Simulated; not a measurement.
# LiF (Fm-3m):V_F, thermodynamic levels from a 54-atom cell

Charge states of V_F in LiF (Fm-3m), set against the band edges. Model: a cell of 54 host atoms with 1 F taken out.

Calculated with an electronic-structure code; place-levels on HSE06 runs: charge-transition levels and formation energies with image-charge correction and potential alignment at the atomic sites; PAW set soft_1.

**1. The structure**

The cell holds 53 atoms: 27 Li and 26 F. Its edges and angles: a = 8.499 Å, b = 8.499 Å, c = 8.499 Å, α = 60.0°, β = 60.0°, γ = 60.0°. It derives from LiF (space group Fm-3m). Nearest the centre at fractional (0.500, 0.500, 0.500): Li28 at 2.00 Å, Li32 at 2.00 Å, Li44 at 2.00 Å, Li34 at 2.00 Å, Li50 at 2.00 Å, Li46 at 2.00 Å, F12 at 2.83 Å, F16 at 2.83 Å.

Structure file:

```xyz
53
Lattice="0.0000 6.0099 6.0099 6.0099 0.0000 6.0099 6.0099 6.0099 0.0000" Properties=species:S:1:pos:R:3 pbc="T T T"
Li    0.0000    0.0000    0.0000
F     2.0033    2.0033    2.0033
Li    2.0033    2.0033    0.0000
F     4.0066    4.0066    2.0033
Li    4.0066    4.0066    0.0000
F     6.0099    6.0099    2.0033
Li    2.0033    0.0000    2.0033
F     4.0066    2.0033    4.0066
Li    4.0066    2.0033    2.0033
F     6.0099    4.0066    4.0066
Li    6.0099    4.0066    2.0033
F     8.0132    6.0099    4.0066
Li    4.0066    0.0000    4.0066
F     6.0099    2.0033    6.0099
Li    6.0099    2.0033    4.0066
F     8.0132    4.0066    6.0099
Li    8.0132    4.0066    4.0066
F    10.0165    6.0099    6.0099
Li    0.0000    2.0033    2.0033
F     2.0033    4.0066    4.0066
Li    2.0033    4.0066    2.0033
F     4.0066    6.0099    4.0066
Li    4.0066    6.0099    2.0033
F     6.0099    8.0132    4.0066
Li    2.0033    2.0033    4.0066
F     4.0066    4.0066    6.0099
Li    4.0066    4.0066    4.0066
Li    6.0099    6.0099    4.0066
F     8.0132    8.0132    6.0099
Li    4.0066    2.0033    6.0099
F     6.0099    4.0066    8.0132
Li    6.0099    4.0066    6.0099
F     8.0132    6.0099    8.0132
Li    8.0132    6.0099    6.0099
F    10.0165    8.0132    8.0132
Li    0.0000    4.0066    4.0066
F     2.0033    6.0099    6.0099
Li    2.0033    6.0099    4.0066
F     4.0066    8.0132    6.0099
Li    4.0066    8.0132    4.0066
F     6.0099   10.0165    6.0099
Li    2.0033    4.0066    6.0099
F     4.0066    6.0099    8.0132
Li    4.0066    6.0099    6.0099
F     6.0099    8.0132    8.0132
Li    6.0099    8.0132    6.0099
F     8.0132   10.0165    8.0132
Li    4.0066    4.0066    8.0132
F     6.0099    6.0099   10.0165
Li    6.0099    6.0099    8.0132
F     8.0132    8.0132   10.0165
Li    8.0132    8.0132    8.0132
F    10.0165   10.0165   10.0165
```

Screening for the image-charge correction: ε∞ = 2.09, ε0 = 9.46, from a response run on this crystal (DFPT, PBEsol) at that run's own cell.

The cell's shortest repeat is 8.5 Å.

**2. Charge states**

A transition level is the Fermi level at which two charge states cost the same, so each charge needs its own total energy, at its own relaxed structure.

Each atom starts 0.05 Å or so off its site in a random direction: a symmetric start keeps its symmetry, and would miss off-centre moves and Jahn–Teller distortions. Forces are taken at one point at (¼, ¼, ¼). The cell holds 1 electron more than the neutral one, with a uniform background that keeps it neutral on the whole.

One of the inputs; charge, spin and start change from state to state.

qm1.relax/input.yaml

```yaml
crystal:
  lattice:
    - [0.0, 2.00329385, 2.00329385]
    - [2.00329385, 0.0, 2.00329385]
    - [2.00329385, 2.00329385, 0.0]
  atoms:
    - { symbol: Li, position: [0.0, 0.0, 0.0] }
    - { symbol: F, position: [0.5, 0.5, 0.5] }
  supercell: [3, 3, 3]
  defects: [{ vacancy: 27 }]
total_charge: -1
basis:
  ecutwfc: 420
  xc_grid: 2
hamiltonian:
  xc: pbesol
  pseudopotentials: { kind: paw, paw: { folder: soft_1 }, xc_functional: pbe }
kpoints:
  mp_grid: { grid: [1, 1, 1], shift: [0.25, 0.25, 0.25] }
scf:
  occupations: { method: fixed }
  max_iter: 60
output:
  forces: true
  charged_corrections:
    epsilon: 2.09
    static_epsilon: 9.46
    defect_position: [0.5, 0.5, 0.5]
relax:
  f_tol: 0.02
  max_steps: 60
  random_displacement: { amplitude: 0.05, seed: 1402 }
checkpoint:
  write: "../qm1.relax.run"
  compress: false
  write_wavefunctions: true
  write_every: 100000
```

Command:

```sh
$ dft run input.yaml --threads 4 --pin off --max-ram 14131MiB --backend cpu --events-out ev --progress --plain --runs-dir out
```

Exact exchange opens the gap and lessens the self-interaction that spreads bound carriers; this run is a single point that starts from the saved hybrid relaxation.

The run of this state that the levels use, under HSE06:

qm1.hybq/input.yaml

```yaml
crystal:
  checkpoint: "../qm1.hrelax.run"
  host: checkpoint
total_charge: -1
basis:
  ecutwfc: 420
  xc_grid: 2
hamiltonian:
  xc: hse06
  pseudopotentials: { kind: paw, paw: { folder: soft_1 } }
kpoints:
  mp_grid: { grid: [1, 1, 1], shift: [0.25, 0.25, 0.25] }
scf:
  occupations: { method: fixed }
  max_iter: 60
output:
  forces: true
  charged_corrections:
    epsilon: 2.09
    static_epsilon: 9.46
    defect_position: [0.5, 0.5, 0.5]
  eigenvalues: true
checkpoint:
  read: "../qm1.hrelax.run"
  write: "../qm1.hybq.run"
  compress: false
  write_wavefunctions: false
  write_every: 100000
```

Relaxations under PBEsol at one point at (¼, ¼, ¼); times on 4 threads of Arm Neoverse V1, shared host:

| charge | moment (μB) | occupations | outcome | steps | largest displacement against the far atoms (Å) | time |
| --- | --- | --- | --- | --- | --- | --- |
| −1 | 0 | fixed | converged | 5 | 0.08 | 18 s |
| 0 | 1 | fixed | converged | 4 | 0.05 | 32 s |
| +1 | 0 | fixed | converged | 4 | 0.20 | 16 s |

Relaxations under HSE06 at the zone centre alone; times on 4 threads of Arm Neoverse V1, shared host:

| charge | moment (μB) | occupations | outcome | steps | largest displacement against the far atoms (Å) | time |
| --- | --- | --- | --- | --- | --- | --- |
| −1 | 0 | fixed | converged | 1 | 0.08 | 30 s |
| 0 | 1 | fixed | converged | 1 | 0.05 | 65 s |
| +1 | 0 | fixed | converged | 2 | 0.20 | 49 s |

Single points under HSE06 at one point at (¼, ¼, ¼); times on 4 threads of Arm Neoverse V1, shared host:

| charge | moment (μB) | occupations | outcome | time |
| --- | --- | --- | --- | --- |
| −1 | 0 | fixed | converged | 75 s |
| 0 | 1 | fixed | converged | 2.9 min |
| +1 | 0 | fixed | converged | 74 s |

Distances (Å) from the ideal centre to the nearest atoms after relaxation with HSE06:

| charge | moment (μB) | 1. | 2. | 3. | 4. | 5. | 6. |
| --- | --- | --- | --- | --- | --- | --- | --- |
| −1 | 0 | Li 1.92 | Li 1.92 | Li 1.92 | Li 1.92 | Li 1.93 | Li 1.93 |
| 0 | 1 | Li 2.04 | Li 2.05 | Li 2.05 | Li 2.05 | Li 2.05 | Li 2.05 |
| +1 | 0 | Li 2.20 | Li 2.20 | Li 2.20 | Li 2.21 | Li 2.21 | Li 2.21 |

**3. Placing the levels, HSE06, the zone centre alone**

Exact exchange opens the gap and lessens the self-interaction that spreads bound carriers; this run is a single point that starts from the saved hybrid relaxation.

qm1.hyb/input.yaml, as its differences from qm1.hybq/input.yaml of step 2:

```diff
@@ -11,3 +11,3 @@
 kpoints:
-  mp_grid: { grid: [1, 1, 1], shift: [0.25, 0.25, 0.25] }
+  mp_grid: { grid: [1, 1, 1] }
 scf:
@@ -22,5 +22,7 @@
   eigenvalues: true
+  eigenstates: { localisation: true }
+  populations: true
 checkpoint:
   read: "../qm1.hrelax.run"
-  write: "../qm1.hybq.run"
+  write: "../qm1.hyb.run"
   compress: false
```

The job ended after 24 s (4 threads of Arm Neoverse V1, shared host; peak memory 0.93 GiB; 83 s of CPU time).

levels.hyb.yaml

```yaml
host:
  run: host.hyb.run
states: [qm1.hyb.run, q0_M1.hyb.run, qp1.hyb.run]
geometry_from:
  qm1.hyb.run: qm1.hrelax.run
  q0_M1.hyb.run: q0_M1.hrelax.run
  qp1.hyb.run: qp1.hrelax.run
chemical_potentials:
  F:
    energy: -805.253989
    dataset: "<sha256 of the dataset>"
```

Command:

```sh
$ dft place-levels levels.hyb.yaml -- --threads 4 --pin off --max-ram 14131MiB
```

Numbers of over 12 decimals in the logs are rounded to 6 here.

Log:

```text
(+1/0) 7.565 eV above the valence edge, 3.993 eV under the conduction edge
(0/-1) 9.076 eV above the valence edge, 2.483 eV under the conduction edge
formation energy of charge +1: -0.486 eV with the Fermi level at the valence edge
formation energy of charge 0: +7.079 eV with the Fermi level at the valence edge
formation energy of charge -1: +16.155 eV with the Fermi level at the valence edge
  edges by hse06, gap 11.559 eV; the host is sampled to repeats of 8.50 Å
[... the lines on each state left out ...]
```

Run time: 0.19 s. Hardware: 4 threads.

Under HSE06 the gap is 11.56 eV, (+1/0) 7.57, (0/−1) 9.08 eV.

**4. place-levels, HSE06, one point at (¼, ¼, ¼)**

A charged cell interacts with its images and the background, and its potential has another zero than the host's. place-levels removes the first by a point-charge model, screened by the static dielectric constant since the ions have relaxed around the charge, and the second by comparing potentials at atoms far from the defect.

The host is a run of the defect-free crystal in the same cutoffs, grids and k-points, so that basis and sampling errors cancel in part in the differences. The host is run in a cell of 2 atoms on a matching mesh. Its band edges are searched through the zone by a band path, so the gap is smaller than, or equal to, that on the mesh. Chemical potentials are energies per atom of F (F2 molecule), run with the same functional and cutoff.

levels.hybq.yaml

```yaml
host:
  run: host.hybq.run
states: [qm1.hybq.run, q0_M1.hybq.run, qp1.hybq.run]
geometry_from:
  qm1.hybq.run: qm1.hrelax.run
  q0_M1.hybq.run: q0_M1.hrelax.run
  qp1.hybq.run: qp1.hrelax.run
chemical_potentials:
  F:
    energy: -805.253989
    dataset: "<sha256 of the dataset>"
```

Command:

```sh
$ dft place-levels levels.hybq.yaml -- --threads 4 --pin off --max-ram 14131MiB
```

Log:

```text
[... repeated set-up lines and file paths are left out, and long positions are rounded to six places ...]
(+1/0) 7.624 eV above the valence edge, 3.927 eV under the conduction edge
(0/-1) 9.151 eV above the valence edge, 2.400 eV under the conduction edge
formation energy of charge +1: -0.468 eV with the Fermi level at the valence edge
formation energy of charge 0: +7.156 eV with the Fermi level at the valence edge
formation energy of charge -1: +16.307 eV with the Fermi level at the valence edge
  edges by hse06, gap 11.551 eV; the host is sampled to repeats of 8.50 Å
  the defect's cells are sampled to repeats of 8.50 Å, like sampling
  charge +1: -26629.6076 eV with its correction of +0.119 eV, at epsilon 9.46, aligned at sites: -0.1718 eV, mean over 21 atomic sites at or beyond 4.25 Å from the defect at [0.5000, 0.5000, 0.5000], with -0.000000 for the charge's moments and without [...]
  charge 0: +0.000 eV for its dipole among its images, +0.000 omitted
  charge -1: -26614.0706 eV with its correction of +0.500 eV, at epsilon 9.46, aligned at sites: -0.2095 eV, mean over 21 atomic sites at or beyond 4.25 Å from the defect at [0.5000, 0.5000, 0.5000], with +0.000000 for the charge's moments and without [...]
  of the host: (host) hybrid's levels can ripple along a path where its exchange mesh is coarse, and an extremum then takes the crest, of which none of its warnings tells: converge the edges in the exchange mesh (kpoints.mp_grid)
  of states[2] (qp1.hybq.run): how wide its charge is, is not read beside other atoms or cores, and a band state would take no correction. [...]
  of states[1] (q0_M1.hybq.run): its alignment with the host at atomic sites is doubtful: the cell is too small to show whether the defect's potential has decayed: take a larger one; stability_check_not_made; [...]
  of states[0] (qm1.hybq.run): how wide its charge is, is not read beside other atoms or cores, and a band state would take no correction. [...]
```

Run time: 0.18 s. Hardware: 4 threads.

Under HSE06 the gap is 11.55 eV, (+1/0) 7.62, (0/−1) 9.15 eV; the stage before (HSE06, at other k-points) gave a gap of 11.56 eV and levels within 0.08 eV of these.

Levels between the charges placed, in eV above the valence top:

|  | gap (eV) | (+1/0) | (0/−1) |
| --- | --- | --- | --- |
| HSE06 | 11.55 | 7.62 | 9.15 |

Corrections by state:

| charge | moment (μB) | image terms and alignment (eV) | band filling (eV) | ε used | over the lowest of its charge, as the program ranks them, band filling apart (eV) |
| --- | --- | --- | --- | --- | --- |
| +1 | 0.0 | 0.119 | - | 9.46 | 0.000 |
| 0 | 1.0 | 0.000 | - | - | 0.000 |
| −1 | 0.0 | 0.500 | - | 9.46 | 0.000 |

From the program's caveats on the states, each cut to its opening words:

- charge +1, −1: how wide its charge is, is not read beside other atoms or cores, and a band state would take no correction
- charge +1, 0 (1 μB), −1: its alignment with the host at atomic sites is doubtful: the cell is too small to show whether the defect's potential has decayed: take a larger one
- charge 0 (1 μB): flagged: stability check not made

Chemical potentials of the elements' reference phases, run alike. Formation energy by charge state (elemental references; gap 11.55 eV):

| charge | at valence top (eV) | at conduction bottom (eV) | correction included (eV) |
| --- | --- | --- | --- |
| +1 | -0.47 | 11.08 | 0.12 |
| 0 | 7.16 | 7.16 | 0.00 |
| −1 | 16.31 | 4.76 | 0.50 |

| Fermi level (eV) | lowest formation energy (eV) |
| --- | --- |
| 0.00 | -0.47 |
| 1.05 | 0.58 |
| 2.10 | 1.63 |
| 3.15 | 2.68 |
| 4.20 | 3.73 |
| 5.25 | 4.78 |
| 6.30 | 5.84 |
| 7.35 | 6.89 |
| 8.40 | 7.16 |
| 9.45 | 6.85 |
| 10.50 | 5.81 |
| 11.55 | 4.76 |

**5. Side by side**

Levels between neighbouring charges, in eV above each run's own valence top:

|  | gap (eV) | (+1/0) | (0/−1) | CPU time a state at this stage (restarts are quicker than cold starts) |
| --- | --- | --- | --- | --- |
| HSE06, zone centre alone | 11.56 | 7.57 | 9.08 | 2.1 min |
| HSE06, (¼, ¼, ¼) | 11.55 | 7.62 | 9.15 | 6.5 min |

**6. Outcome**

| Item | Value |
| --- | --- |
| gap of the host | 11.55 eV (HSE06) |
| level (plus 1/0) | 7.62 eV above the valence top |
| level (0/minus 1) | 9.15 eV above the valence top |
| lowest of the charges placed, just above the valence top (0.02 eV) | +1 |
| lowest of the charges placed, just below the conduction bottom (0.02 eV) | −1 |
| lowest formation energy at mid-gap of the charges run, elemental references | 5.31 eV |

**Reading.** Of the charges placed (−1, 0 and +1), the lowest changes at 7.62 eV (+1/0) and 9.15 eV (0/−1) above the valence top, in a gap of 11.55 eV. Charges above +1 and below −1 were not placed, so these runs say nothing of levels that involve them. States placed: +1 at 0 μB; 0 at 1 μB; −1 at 0 μB. Other spin states or structures, where not listed, weren't placed. Under HSE06, the change of sampling (the zone centre alone against one point at (¼, ¼, ¼)) moves a level by 0.08 eV, which is the scale of doubt on levels at the coarser sampling. The program doubts the alignment of potentials for at least one state, a sign that the cell is small. Keep in mind: one k-point off the zone centre stands for the whole zone; the images are only 8.5 Å apart; where a gas molecule sets a chemical potential or the host's formation energy, its binding is uncorrected.

[Logs are printed without paths, hosts, clocks, repeated set-up lines and the standing remarks that a program may print on its own settings, such as how far it seeks lower states.]

[Hosts, paths, dates, database ids (printed as entryN), source tags and the programs' standing remarks are cut or masked in the printed files.]

[Where a table of states has a column of steps, it counts the stored structures, which are thinned; the runs took as many ionic steps or more.]

[A defect's name tells the site on which it was built; relaxed atoms can leave that site.]

[For some hosts the program warned that the k-mesh of the response run may be too coarse for force constants and the static dielectric constant; such warnings are not shown here.]
